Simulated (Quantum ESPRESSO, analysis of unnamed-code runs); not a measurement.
Computed results, one entry a study.

## A hop of H in Ge3N4 (P6_3/m), charge +1 (Quantum ESPRESSO)

The cell holds 57 atoms: 24 Ge, 32 N and 1 H. Its edges and angles: a = 8.056 Å, b = 8.056 Å, c = 12.338 Å, α = 90.0°, β = 90.0°, γ = 120.0°. It derives from Ge3N4 (space group P6_3/m). Nearest the centre at fractional (0.332, 0.847, 0.562): Ge34 at 1.16 Å, H57 at 1.35 Å, N41 at 1.38 Å, N36 at 1.49 Å, Ge30 at 2.26 Å, N40 at 2.61 Å, N26 at 2.61 Å, N37 at 2.80 Å. The cell carries charge +1.

* method: Quantum ESPRESSO plane-wave DFT, PBEsol, GBRV 1.5 PBEsol potentials; relaxation of all atoms of a defect supercell at fixed charge in a uniform background (and 1 further level or step)
* program: Quantum ESPRESSO 7.5
* settings of one run: cutoff 544.228 eV, 252 bands, valence Ge: 14.0, N: 5.0, H: 1.0 e, potential kinds Ge: us, N: us, H: us, k points zone centre
* cost: 3 runs, 82 min in all on 4 MPI ranks of Arm Neoverse V2, shared host (the runs of this entry)
* notes: The cell carries charge +1 in a uniform background.
* barrier forward: 2.62 eV
* barrier backward: 2.07 eV
* end less start: 0.54 eV
* hop length: 2.86 Å
* band iterations, as the log counts them: 31

The top of the band lies 2.62 eV above the start and 2.07 eV above the end. The ends differ by 0.54 eV, so they aren't like places or like states; the smaller barrier is only the way out of the higher one.

[Hosts, paths, dates, database ids (printed as entryN), source tags and the programs' standing remarks are cut or masked in the printed files.]
